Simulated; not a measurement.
# Band gap of Ta3SBr7 (layers cut from the bulk crystal) from density functionals to GW

Aim: the gap of Ta3SBr7 (layers cut from the bulk crystal) at several levels of theory on one structure, with the time that each takes.

Method: density functionals, hybrids and G0W0, plane waves, PAW.

### 1. Set-up

The cell holds 11 atoms: 1 S, 7 Br and 3 Ta. Its edges and angles: a = 6.968 Å, b = 6.968 Å, c = 30.100 Å, α = 90.0°, β = 90.0°, γ = 120.0°. It derives from Ta3SBr7. Vacuum lies along c.

The structure was relaxed with PBEsol-D3(BJ). The runs that relaxed it are not among those shown. Spin-orbit coupling is left out unless a step names it. The default PAW set here is soft_2. Its files were made with PBE. The Coulomb interaction is cut off across the vacuum.

### 2. PBEsol on the 3×3×1 mesh

Levels along a band path and on the mesh show where this functional puts the band edges.

This step: DFT, PBEsol, plane waves, PAW.

input.yaml reads:

```yaml
crystal:
  lattice:
    - [6.9677561323, 0.0006758079, 0.0]
    - [-3.4844726573, 6.0339105293, 0.0]
    - [0.0, 0.0, 30.1]
  atoms:
    - { symbol: S, position: [0.3556310482, 0.6443689518, 0.4427540215] }
    - { symbol: Br, position: [0.3621912545, 0.1476464251, 0.453756065] }
    - { symbol: Br, position: [0.8523535749, 0.6378087455, 0.453756065] }
    - { symbol: Br, position: [0.8523606638, 0.1476393362, 0.4537533043] }
    - { symbol: Ta, position: [0.2198581253, 0.7801418747, 0.5004988422] }
    - { symbol: Ta, position: [0.627176084, 0.7801413675, 0.500498784] }
    - { symbol: Ta, position: [0.2198586325, 0.372823916, 0.500498784] }
    - { symbol: Br, position: [0.02229874, 0.97770126, 0.5464805061] }
    - { symbol: Br, position: [0.0156077695, 0.4743577109, 0.557244371] }
    - { symbol: Br, position: [0.5256422891, 0.9843922305, 0.557244371] }
    - { symbol: Br, position: [0.5256387583, 0.4743612417, 0.5572459785] }
  periodic: [true, true, false]
kpoints:
  mp_grid: { grid: [3, 3, 1] }
  band_path:
    path:
      - [0, 0, 0]
      - [0.5, 0, 0]
      - [0.3333333333333, 0.3333333333333, 0]
      - [0, 0, 0]
    npoints: 10
hamiltonian:
  xc: pbesol
scf:
  occupations: { method: fermi_dirac, width: 0.02 }
  n_extra_bands: 7
output:
  eigenvalues: true
  forces: true
  stress: true
  write_density: true
  write_potential: true
  elf: true
  volumetric_format: npy
```

Command:

```sh
dft run input.yaml --threads 8 --pin off --max-ram 17510MiB --backend cpu --events-out ev --progress --plain --runs-dir out
```

Numbers of over 12 decimals in the logs are rounded to 6 here.

Log:

```text
Warning: the atoms were moved onto the symmetric positions of the space group found under crystal.symmetry.tolerance 1.0e-5 (fractional; no operation is sought that the atoms, as they stand in a round, miss by more than twice it, and no atom is moved by as much as it), and the run uses the moved positions. Before a round's move an operation carried an atom to 1.33e-4 Å from where it should land, the largest such dist [...]
scf.n_extra_bands = 7 over 47 filled bands (N_el = 94.0): the run solves 54 bands
Engine: dft, aarch64-unknown-linux-gnu
Pseudopotentials: kind: paw
Pseudopotential: S, paw, valence charge 6, recommended cutoff 420 eV (normal), S.paw
Pseudopotential: Br, paw, valence charge 7, recommended cutoff 420 eV (normal), Br.paw
Pseudopotential: Ta, paw, valence charge 13, recommended cutoff 420 eV (normal), Ta.paw
Functional definition: PBEsol
  exchange = pbesol_x
  correlation = pbesol_c
Crystal: 11 atoms, lattice volume = 1265.560 Å³
Basis set: ecut = 420 eV, 24779 PW (Γ), exchange–correlation on 96×96×432 points (8 copies of the dense FFT grid, shifted against one another)
Bands: 54, of which v1, the nominal top of the filled ones, is band 47 counted from 1 (46 counted from 0)
Symmetry: 6 space group operations
Space group: P3m1 (ITA 156), of the structure as read, at distance tolerance 1.1e-4 Å
k-points: 3 of 9 (time reversal used)
Non-local potential: S, projectors of the file, l = 0: 2, l = 1: 2, l = 2: 2
Non-local potential: Br, projectors of the file, l = 0: 2, l = 1: 2, l = 2: 2
Non-local potential: Ta, projectors of the file, l = 0: 3, l = 1: 2, l = 2: 2, l = 3: 1
PAW form: soft (Blöchl's): semilocal exchange-correlation on the pseudo side does not see the compensation charge
PAW frozen core: S, regenerated for the run's functional, and the local potential with it (the file was generated under x = pbe(κ = 0.804, μ = 0.219515), c = pbe(β = 0.066725))
PAW frozen core: Br, regenerated for the run's functional, and the local potential with it (the file was generated under x = pbe(κ = 0.804, μ = 0.219515), c = pbe(β = 0.066725))
PAW frozen core: Ta, regenerated for the run's functional, and the local potential with it (the file was generated under x = pbe(κ = 0.804, μ = 0.219515), c = pbe(β = 0.066725))
PAW one-centre angular grid: S, 110 points (default); XC on 64 Gauss nodes
PAW one-centre angular grid: Br, 110 points (default); XC on 64 Gauss nodes
PAW one-centre angular grid: Ta, 590 points (default); XC on 64 Gauss nodes
Initial density: superposition of atomic densities (neutral atoms: chi_scale 0, normalization atom), corrected by the library's trained network
Initial wavefunctions: pseudopotential atomic-orbital guess
Functional: x = pbesol(κ = 0.804, μ = 0.123457), c = pbesol(β = 0.046)
SCF iter   1: F=—  HF=-49470.157787 eV  |F-HF|=—  |Δ(HF+E_count)|=         —  Δρ=2.87e-3  dr2=1.57e-1  ethr=1.77e-3  ⟨swp⟩=12.3  Hψ=1004  notcnv=0  defer=1
preconditioner: auto → Resta (q_TF=auto, 1.769 Å⁻¹)  ε∞=2.0  [insulator: Δε(μ)=0.997 eV  Ē_g=8.590 eV  σ=0.020 eV  W_gap=1.00  n_scr=94 (ndim 8)  ℏωp=8.7 eV  f_vac=0.763  D(μ)=0.00/eV (n_scr^D=0)  ε∞_Penn≈2.0  vacuum switching on, ρ_ref=5.4e-3 e/Å³]
SCF iter   2: F=—  HF=-49470.142732 eV  |F-HF|=—  |Δ(HF+E_count)|=   1.51e-2  Δρ=1.48e-3  dr2=4.89e-2  ethr=1.67e-4  ⟨swp⟩=5.3  Hψ=371  notcnv=0  defer=4
SCF iter   3: F=—  HF=-49470.138211 eV  |F-HF|=—  |Δ(HF+E_count)|=   4.52e-3  Δρ=7.68e-4  dr2=1.12e-2  ethr=5.20e-5  ⟨swp⟩=4.0  Hψ=376  notcnv=0  defer=4
SCF iter   4: F=—  HF=-49470.138897 eV  |F-HF|=—  |Δ(HF+E_count)|=   6.86e-4  Δρ=4.16e-4  dr2=4.07e-3  ethr=1.19e-5  ⟨swp⟩=3.7  Hψ=345  notcnv=0  defer=4
SCF iter   5: F=—  HF=-49470.138701 eV  |F-HF|=—  |Δ(HF+E_count)|=   1.97e-4  Δρ=1.33e-4  dr2=1.60e-4  ethr=4.33e-6  ⟨swp⟩=2.3  Hψ=251  notcnv=0  defer=4
SCF iter   6: F=—  HF=-49470.138833 eV  |F-HF|=—  |Δ(HF+E_count)|=   1.33e-4  Δρ=3.79e-5  dr2=3.99e-5  ethr=1.70e-7  ⟨swp⟩=3.3  Hψ=379  notcnv=0  defer=4
SCF iter   7: F=—  HF=-49470.138891 eV  |F-HF|=—  |Δ(HF+E_count)|=   5.79e-5  Δρ=8.93e-6  dr2=1.34e-6  ethr=4.25e-8  ⟨swp⟩=3.7  Hψ=318  notcnv=0  defer=4
SCF iter   8: F=—  HF=-49470.138892 eV  |F-HF|=—  |Δ(HF+E_count)|=   8.98e-7  Δρ=2.91e-6  dr2=1.73e-7  ethr=1.42e-9  ⟨swp⟩=3.3  Hψ=392  notcnv=0  defer=4
SCF iter   9: F=-49470.138892 eV  HF=-49470.138892 eV  |F-HF|=2.65e-8  |Δ(HF+E_count)|=   1.24e-7  Δρ=7.03e-7  dr2=7.71e-9  ethr=1.06e-10  ⟨swp⟩=28.0  Hψ=1930  notcnv=0
SCF 1 converged in 9 iterations: F = -49470.138892 eV  dr2 = 7.71e-9
[...]
NSCF: frozen V_eff on 31 k-points
SCF converged after 9 iterations
Free energy (F): -49470.138892 eV
Harris-Foulkes:  -49470.138892 eV  (|F-HF|=2.65e-8)
Internal energy: -49470.138892 eV  (E = F + TS)
E sigma→0 (E₀):  -49470.138892 eV
Fermi energy:    -4.628994 eV
--- Per-component energies (eV) ---
  E_band       = -1937.176217
  E_kinetic    = 2146.513906
  E_local      = -119011.274558  (includes V_loc(G=0)·N_el)
  E_nonlocal   = 576.160184
  E_hartree    = 58106.406855
  E_xc         = -2579.162277
  E_vxc        = -1427.575080  (∫ρ·V_xc dr)
  E_paw        = -40823.181081  (= ΣΔE_a)
  E_vpaw       = -433.808647  (= ΣTr[D̂ρ^β])
  E_aug_tail   = 0.000435  (compensation charges beyond the density's cutoff)
  E_ewald      = 52113.048863
  E_core_change = 1.348781  (= ΣΔE_core)
  E_smearing   = -0.000000  (= −TS)
  E_closure    = -0.000000  (closes the sum)
  Σ components = -49470.138892   (vs F -49470.138892, Δ=0.00e0)
--- Forces (eV/Å), atoms counted from 1 ---
  atom   1  S      0.00000000    -0.00000000    -0.04401684
  atom   2  Br    -0.00442482    -0.00255525    -0.03863229
  atom   3  Br    -0.00000050     0.00510963    -0.03863229
  atom   4  Br     0.00442532    -0.00255438    -0.03863229
  atom   5  Ta     0.00187651    -0.00108316    -0.00159621
  atom   6  Ta    -0.00187630    -0.00108353    -0.00159621
  atom   7  Ta    -0.00000021     0.00216668    -0.00159621
  atom   8  Br    -0.00000000     0.00000000     0.03634304
  atom   9  Br     0.00665318     0.00384208     0.04278477
  atom  10  Br     0.00000075    -0.00768287     0.04278477
  atom  11  Br    -0.00665393     0.00384078     0.04278477
  max |Σ_I F_I| component: 4.99e-6 eV/Å
--- 2D stress c σ (N/m, compression-positive) ---
        0.873803      -0.000000       0.000000
       -0.000000       0.873803       0.000000
        0.000000       0.000000       0.000000
  P = ½ c Tr σ = 0.8738 N/m
--- Band table (eV) ---
  k-point 0: bands = [... 43 lower, -6.5180, -5.7728, -5.2513, -5.2513, -4.0889, -3.1025, -3.1025, -2.2509 (-2.2509°), ... 3 higher]
  k-point 1: bands = [... 43 lower, -6.6897, -5.7586, -5.2116, -5.1213, -4.1506, -3.0516, -3.0453, -2.4766, ... 3 higher]
  k-point 2: bands = [... 43 lower, -7.0962, -5.6109, -5.2391, -5.0970, -4.1150, -3.2576, -2.8232, -2.4712, ... 3 higher]
  ° read free of the cell's end (the report's vacuum.weakly_bound_levels)
```

The job ended after 16 s (8 threads of Arm Neoverse V2, shared host; peak memory 3.9 GiB; 2 min of CPU time).

This step gave:

```
filled bands                    : 47
gap                             : 0.8747 eV
valence top at                  : M
conduction bottom at            : M
least direct gap                : 0.8747 eV
cell height                     : 30.1 Å
thickness between outer atoms   : 3.446 Å
ionisation potential (top face) : 4.623 eV
electron affinity (top face)    : 3.748 eV
```

Over mesh and path the gap is 0.875 eV, direct, at k = (0.500, 0.000, 0.000). On the 3×3×1 mesh alone the same run gives 0.946 eV, so that mesh misses an edge of PBEsol: 0.946 − 0.875 = +0.071 eV. The program's warnings for this run: structure snapped to symmetry.

### 3. PBEsol+SOC on the 3×3×1 mesh

This run has two-component orbitals with spin-orbit coupling.

This step: DFT, PBEsol with spin-orbit coupling, plane waves, PAW.

input.yaml: that of step 2 with these lines changed.

```diff
@@ -21,8 +21,4 @@
   band_path:
-    path:
-      - [0, 0, 0]
-      - [0.5, 0, 0]
-      - [0.3333333333333, 0.3333333333333, 0]
-      - [0, 0, 0]
-    npoints: 10
+    path: [[0.0, 0.0, 0.0], [0.5, 0.0, 0.0], [0.3333333333, 0.3333333333, 0.0]]
+    npoints: 1
 hamiltonian:
@@ -31,3 +27,6 @@
   occupations: { method: fermi_dirac, width: 0.02 }
-  n_extra_bands: 7
+  n_extra_bands: 14
+magnetization:
+  noncollinear: true
+  spin_orbit: true
 output:
@@ -36,5 +35 @@
   stress: true
-  write_density: true
-  write_potential: true
-  elf: true
-  volumetric_format: npy
```

Log:

```text
[...]
non-collinear run that drives no moment, with spin-orbit: no starting moment large enough to seed its density (crystal.atoms[].spin), no starting occupations that ask for one, no magnetisation constraint and no magnetic field, so the semilocal B_xc is pinned to zero
Crystal: 11 atoms, lattice volume = 1265.560 Å³
Basis set: ecut = 420 eV, 24779 PW (Γ), exchange–correlation on 96×96×432 points (8 copies of the dense FFT grid, shifted against one another)
Bands: 108, of which v1, the nominal top of the filled ones, is band 94 counted from 1 (93 counted from 0)
Symmetry: 6 space group operations + 6 with time reversal
[...]
k-points: 3 of 9 (time reversal used)
Projection manifold: j_resolved (fully-relativistic pseudo-atomic orbitals)
[...]
atom   6  Ta     0.00729373     0.00421199    -0.00928689
  atom   7  Ta     0.00000082    -0.00842255    -0.00928689
  atom   8  Br     0.00000000     0.00000000     0.02975736
  atom   9  Br     0.00573273     0.00331054     0.04730614
  atom  10  Br     0.00000065    -0.00661996     0.04730614
  atom  11  Br    -0.00573338     0.00330942     0.04730614
  max |Σ_I F_I| component: 3.13e-5 eV/Å
--- 2D stress c σ (N/m, compression-positive) ---
        0.881135      -0.000000       0.000000
       -0.000000       0.881135       0.000000
        0.000000       0.000000       0.000000
  P = ½ c Tr σ = 0.8811 N/m
--- Band table (eV) ---
  k-point 0: bands = [... 90 lower, -5.2449, -5.2449, -5.2305, -5.2305, -4.0787, -4.0787, -3.1767, -3.1767, ... 10 higher]
  k-point 1: bands = [... 90 lower, -5.2249, -5.1851, -5.1267, -5.0956, -4.1653, -4.1074, -3.1513, -3.1402, ... 10 higher]
  k-point 2: bands = [... 90 lower, -5.2347, -5.2298, -5.1014, -5.0833, -4.1032, -4.1002, -3.3560, -3.1413, ... 10 higher]
  ° read free of the cell's end (the report's vacuum.weakly_bound_levels)
[key lines of the parts left out:]
SCF converged after 10 iterations
Magnetization: |M| = 0.0000 μB,  M = (+0.0000, +0.0000, +0.0000) μB
Free energy (F): -49538.924357 eV
Fermi energy:    -4.623929 eV
```

The job ended after 52 s (8 threads; peak memory 6.3 GiB).

This step gave:

* gap: 0.8825 eV
* valence top at: M
* conduction bottom at: M
* least direct gap: 0.8825 eV
* cell height: 30.1 Å
* thickness between outer atoms: 3.446 Å
* ionisation potential (top face): 4.615 eV
* electron affinity (top face): 3.733 eV

Over mesh and listed points the gap is 0.882 eV, direct, at k = (0.500, 0.000, 0.000). On the 3×3×1 mesh alone the same run gives 0.918 eV, so that mesh misses an edge of PBEsol+SOC: 0.918 − 0.882 = +0.036 eV. PBEsol+SOC against PBEsol: 0.882 − 0.875 = +0.007 eV, with the same mesh, set of files (read in its fully relativistic form for the spin-orbit run) and cutoff, and both edges at the same k points. The spin-orbit run sees mesh and listed points alone, so its gap is an upper bound: the coupling can move an edge off these points, the more so as this crystal has no centre of inversion, and the change over the zone, its sign included where it is small, is not known. The program's warnings for this run: structure snapped to symmetry.

### 4. HSE06 on the 3×3×1 mesh

HSE06 mixes in a quarter of exact exchange at short range.

This step: DFT, HSE06, plane waves, PAW.

input.yaml: that of step 3 with these lines changed.

```diff
@@ -24,12 +24,11 @@
 hamiltonian:
-  xc: pbesol
+  xc: hse06
 scf:
-  occupations: { method: fermi_dirac, width: 0.02 }
-  n_extra_bands: 14
-magnetization:
-  noncollinear: true
-  spin_orbit: true
+  occupations: { method: fixed }
+  n_extra_bands: 7
 output:
   eigenvalues: true
-  forces: true
-  stress: true
+  write_density: true
+  write_potential: true
+  elf: true
+  volumetric_format: npy
```

Log:

```text
[...]
davidson cushion auto → on  (no smearing: the cushion is to keep the highest requested band from converging to the state above it; pin scf.eigensolver.cushion to override)
Crystal: 11 atoms, lattice volume = 1265.560 Å³
Basis set: ecut = 420 eV, 24779 PW (Γ)
Bands: 54, of which v1, the nominal top of the filled ones, is band 47 counted from 1 (46 counted from 0)
Symmetry: 6 space group operations
[...]
Internal energy: -50207.194283 eV  (E = F + TS)
E sigma→0 (E₀):  -50207.194283 eV
Fermi energy:    -5.597352 eV
[...]
--- Band table (eV) ---
  k-point 0: bands = [... 43 lower, -7.2716, -6.3151, -5.7077, -5.7077, -3.7693, -2.6833, -2.6833, -1.8016, ... 3 higher]
  k-point 1: bands = [... 43 lower, -7.4540, -6.3074, -5.7086, -5.5974, -3.8594, -2.5879, -2.5865, -2.0014, ... 3 higher]
  k-point 2: bands = [... 43 lower, -7.8774, -6.1769, -5.7317, -5.6039, -3.8252, -2.7809, -2.3311, -2.1375, ... 3 higher]
  the weakly bound empty levels are not read free of the cell's end (exact_exchange)
[key lines of the parts left out:]
Free energy (F): -50207.194283 eV
```

Wall time 4.9 min (8 threads); peak memory 16 GiB.

This step gave:

- gap: 1.653 eV
- valence top at: M
- conduction bottom at: M
- least direct gap: 1.653 eV
- ionisation potential (top face): 5.066 eV
- electron affinity (top face): 3.413 eV
- exact-exchange fraction: 0.25

Over mesh and listed points the gap is 1.653 eV, direct, at k = (0.500, 0.000, 0.000). On the 3×3×1 mesh alone the same run gives 1.738 eV, so that mesh misses an edge of HSE06: 1.738 − 1.653 = +0.085 eV. HSE06 against PBEsol: 1.653 − 0.875 = +0.778 eV, with the same mesh, files and cutoff, and both edges at the same k points. The program's warnings for this run: structure snapped to symmetry; xc potential rough in thin density.

(Part 1 of 2 ends here.)

[Paths, hosts, dates, memory and timing lines, banners, echoed tables and standing remarks are left out of the program output.]

[Logs are printed without paths, hosts, clocks, repeated set-up lines and the standing remarks that a program may print on its own settings, such as how far it seeks lower states.]

[Runs of the session that timed out or met a known fault of the program may be left out.]

[Cells called generated may have been cut or substituted from an entry of the Crystallography Open Database or the Materials Project.]

[Hosts, paths, dates, database ids (printed as entryN), source tags and the programs' standing remarks are cut or masked in the printed files.]
